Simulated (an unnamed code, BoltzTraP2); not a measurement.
# ZnCdS2: band edges, effective masses and transport, part 4 of 4

How do electrons and holes move in ZnCdS2? Find the band edges, their curvature and the transport coefficients against doping.

unnamed code; DFT LDA, scalar-relativistic, plane waves, PAW.

So far, gap on the ground-state mesh (eV): step 2 (a first look on a coarse mesh) 1.05; step 3 (relaxing the structure) 1.30; step 5 (tighter thresholds) 1.30; step 7 (effective masses) 1.30. Also electron density-of-states mass at 300 K (m_e): step 8 (transport from the interpolated bands) 0.143.

## 9. BoltzTraP2

A public code on the same bands checks the own sums.

This step: DFT LDA, scalar-relativistic, plane waves, PAW; rigid bands, constant relaxation time (BoltzTraP2 26.3.1).

Command:

```console
$ btp2 -vv -n 2 interpolate -m 10 -e -0.1 -E 0.1 boltztrap.boltztrap
$ btp2 -vv -n 2 integrate interpolation.bt2 300:801:250
```

Numbers of over 12 decimals in the logs are rounded to 6 here.

The log of the run:

```text
[... loader messages cut ...]
INFO    │ successfully loaded a VASP calculation
INFO    │ Fermi energy: 0.280962
INFO    │ Number of independent second-order linear response tensors: 2
INFO    │ Nvalence (before BANDANA) = 44.0
INFO    │ BANDANA output
INFO    │ 17 0.086396 0.217349 True
INFO    │ 18 0.112119 0.225210 True
INFO    │ 19 0.143207 0.246445 True
INFO    │ 20 0.170024 0.257111 True
INFO    │ 21 0.180253 0.257111 True
INFO    │ 22 0.304811 0.421700 True
INFO    │ 23 0.361366 0.451251 True
INFO    │ Nvalence (after BANDANA chops off low and high lying bands) = 10.0
INFO    │ there are 330 irreducible k points in the input
INFO    │ 3300 irreducible k points have been requested
INFO    │ 12 unique rotations
INFO    │ 39600 total k points in the sphere
INFO    │ 3476 irreducible k points have been generated
INFO    │ the interpolation took 0.632 s
INFO    │ about to save the results to <dir>
INFO    │ saving the results took 0.147 s
INFO    │ successfully loaded a BT2 calculation
INFO    │ Fermi energy: 0.280962
INFO    │ sucessfully loaded interpolation.bt2
INFO    │ rebuilding the bands took 0.859 s
INFO    │ computing the DOS took 0.369 s
INFO    │ smoothing the DOS took 0.000692 s
INFO    │ Temperatures: [300. 550. 800.]
INFO    │ Fermi level from DFT: 0.280962
INFO    │ Refined Fermi level: 0.280861
INFO    │ Intrinsic chemical potential for each T: [0.28086124 0.28086124 0.28086124]
INFO    │ Chemical potentials: [0.1099893  0.11046394 0.11093859 0.11141323 0.11188788 0.11236252
INFO    │  ...
INFO    │ computing the FD moments took 0.188 s
INFO    │ trace output file: interpolation.trace
INFO    │ conductivity/seebeck output file: interpolation.condtens
INFO    │ Hall coefficient output file: interpolation.halltens
INFO    │ JSON output file: interpolation.btj
```

The job ended after 6.3 s (2 threads of Intel Xeon 6975P-C (Granite Rapids), shared host; peak memory 0.65 GiB).

Resolved: 1.6 or more steps of the interpolation mesh to the thermal or Fermi wavevector, and some 400 points in the thermal shell; interpolated between the rows of .condtens and .halltens to the stated doping; y agrees with x. Transport, by row:

```
T (K)  doping (cm^-3, + holes)  mu - E_VBM (eV)  S x (uV/K)  S z (uV/K)  sigma/tau x (1/(Ω m s))  sigma/tau z (1/(Ω m s))  kappa_e/tau x (W/(m K s))  kappa_e/tau z (W/(m K s))  R_H xyz, B along z (cm³/C)  resolved by the mesh
  300                 -1.00e21            2.527        -8.3        -3.4                  5.39e19                  5.96e19                    4.25e14                    4.33e14                    -0.00644                   yes
  300                 -3.00e20             2.03       -16.4       -20.8                  2.71e19                  3.04e19                    1.74e14                    2.01e14                     -0.0197                    no
  300                 -1.00e20            1.719       -30.2       -19.6                  1.17e19                  1.35e19                    8.22e13                    9.26e13                     -0.0616                    no
  300                 -3.00e19             1.51         -39         -50                  4.47e18                  4.71e18                    2.71e13                    3.32e13                      -0.201                    no
  300                 -1.00e19            1.402       -78.6      -103.7                  1.63e18                  1.68e18                    1.05e13                    1.06e13                      -0.624                    no
  300                 -1.00e18            1.295      -248.4      -241.6                  1.86e17                  2.02e17                    9.55e11                    1.00e12                       -6.04                    no
  300                  1.00e18           0.1053       564.7       562.1                  3.02e16                  1.63e16                    1.60e11                    9.14e10                        16.8                   yes
  300                  1.00e19           0.0443       366.4       365.3                  3.04e17                  1.62e17                    1.63e12                    9.18e11                        1.67                   yes
  300                  3.00e19           0.0127       272.4       273.9                  9.15e17                  4.86e17                    5.10e12                    2.77e12                       0.546                   yes
  300                  1.00e20          -0.0293         177       180.1                  3.00e18                  1.61e18                    1.84e13                    9.44e12                       0.152                   yes
  300                  3.00e20           -0.086       108.2       105.7                  8.85e18                  4.78e18                    5.55e13                    2.96e13                      0.0419                   yes
  300                  1.00e21          -0.1964        55.2        49.3                  2.73e19                  1.42e19                    1.96e14                    9.94e13                     0.00894                   yes
  550                 -1.00e21            2.521       -18.3       -12.5                  5.53e19                  5.90e19                    7.65e14                    7.86e14                    -0.00623                   yes
  550                 -3.00e20            2.025       -26.9       -28.5                  2.56e19                  2.91e19                    3.35e14                    3.80e14                     -0.0208                   yes
  550                 -1.00e20            1.712         -47       -46.8                  1.14e19                  1.30e19                    1.46e14                    1.64e14                     -0.0627                    no
  550                 -3.00e19              1.5       -87.7       -90.2                  4.13e18                  4.62e18                    5.01e13                    5.59e13                      -0.212                    no
  550                 -1.00e19            1.384        -146      -152.8                  1.53e18                  1.66e18                    1.74e13                    1.86e13                      -0.638                    no
  550                 -1.00e18             1.24        -324      -326.3                  1.67e17                  1.78e17                    1.65e12                    1.87e12                       -6.26                    no
  550                  1.00e18           0.2368       644.2       641.8                  2.93e16                  1.56e16                    3.04e11                    1.55e11                        13.7                   yes
  550                  1.00e19           0.1266       446.3         444                  2.93e17                  1.56e17                    3.05e12                    1.56e12                        1.36                   yes
  550                  3.00e19           0.0723       352.8       350.4                  8.78e17                  4.68e17                    9.22e12                    4.71e12                       0.446                   yes
  550                  1.00e20           0.0075       253.3       250.5                  2.91e18                  1.55e18                    3.12e13                    1.59e13                       0.128                   yes
  550                  3.00e20          -0.0653         170       165.7                  8.57e18                  4.54e18                    9.64e13                    4.92e13                      0.0381                   yes
  550                  1.00e21          -0.1847        98.9        93.4                  2.70e19                  1.38e19                    3.34e14                    1.73e14                     0.00895                   yes
  800                 -1.00e21             2.51         -30       -21.7                  5.53e19                  5.84e19                    1.16e15                    1.18e15                    -0.00624                   yes
  800                 -3.00e20            2.017       -38.6       -39.4                  2.53e19                  2.87e19                    4.80e14                    5.40e14                      -0.021                   yes
  800                 -1.00e20            1.702       -67.4       -67.5                  1.12e19                  1.27e19                    2.01e14                    2.27e14                     -0.0632                   yes
  800                 -3.00e19            1.483      -122.4      -124.2                  3.99e18                  4.48e18                    6.71e13                    7.45e13                      -0.214                    no
  800                 -1.00e19            1.354      -192.4      -196.8                  1.45e18                  1.59e18                    2.30e13                    2.51e13                      -0.642                   yes
  800                 -1.00e18            1.168      -377.1      -381.2                  1.53e17                  1.66e17                    2.28e12                    2.52e12                       -6.37                   yes
  800                  1.00e18           0.3855       697.9       694.2                  2.83e16                  1.49e16                    4.39e11                    2.33e11                        11.8                   yes
  800                  1.00e19            0.226         500       496.5                  2.83e17                  1.48e17                    4.35e12                    2.28e12                        1.17                   yes
  800                  3.00e19           0.1485       406.1       402.6                  8.47e17                  4.45e17                    1.31e13                    6.86e12                       0.387                   yes
  800                  1.00e20           0.0595         305       301.4                  2.81e18                  1.47e18                    4.39e13                    2.31e13                       0.113                   yes
  800                  3.00e20          -0.0326       217.6       213.8                  8.30e18                  4.32e18                    1.33e14                    7.06e13                      0.0349                   yes
  800                  1.00e21          -0.1666       135.6       133.8                  2.65e19                  1.35e19                    4.49e14                    2.44e14                     0.00883                   yes
```

Where its mesh resolves the carriers it lies within 3 µV/K of the own sums, in the mean over directions.

## 10. Outcome

```
gap                                                      : 1.298 eV, direct
valence-band maximum                                     : Γ
conduction-band minimum                                  : Γ
electron masses (mₑ)                                     : 0.133, 0.143, 0.143
hole masses along [100], from the top branch down (mₑ)   : 1.63, 0.145
hole masses along [001], from the top branch down (mₑ)   : 1.66, 1.66
Seebeck coefficient at 300 K, p-type 1e19 cm⁻³ (x, y, z) : 369, 369, 367 µV/K
```

In words: ZnCdS2 has a direct gap of 1.30 eV at this level, from Γ to Γ, with conductivity masses of 0.14 mₑ (from the curvature) for electrons and 1.1 mₑ (thermal average) for holes. The conduction valley is nearly isotropic. The valence top is 2-fold degenerate, so holes have several branches whose masses depend on direction. At 1e20 cm⁻³ and 300 K the power factor over τ is larger for holes, by a factor of 11; equal relaxation times are assumed, which favours heavy bands. BoltzTraP2 and the finer own interpolation differ by 2 µV/K in the median over 7 shared points, 3 at most. In a two-band k·p picture mₑ/m* = 1 + E_P/E_g, which gives a Kane energy of 8 eV: the mass scales with the gap, so a level that opens the gap makes the electrons heavier. Between 1e17 and 1e18 cm⁻³ the Seebeck coefficient of holes falls by 198 µV/K, the (k/e) ln 10 = 198 µV/K a decade of a non-degenerate gas. The Lorenz number goes from 1.82 there (1.86 for one parabolic band at constant τ) to 2.36 at 1e21 cm⁻³, near the degenerate limit of 2.44, in 1e-8 V²/K². Semilocal functionals usually give gaps that are too small, and light masses that are too light along with them. Spin–orbit coupling is left out, which can shift and split bands of the heavier elements.

[Launcher and loader lines and one remark on files are left out of these logs.]

[Logs are printed without paths, hosts, clocks, repeated set-up lines and the standing remarks that a program may print on its own settings, such as how far it seeks lower states.]

[Hosts, paths, dates, database ids (printed as entryN), source tags and the programs' standing remarks are cut or masked in the printed files.]
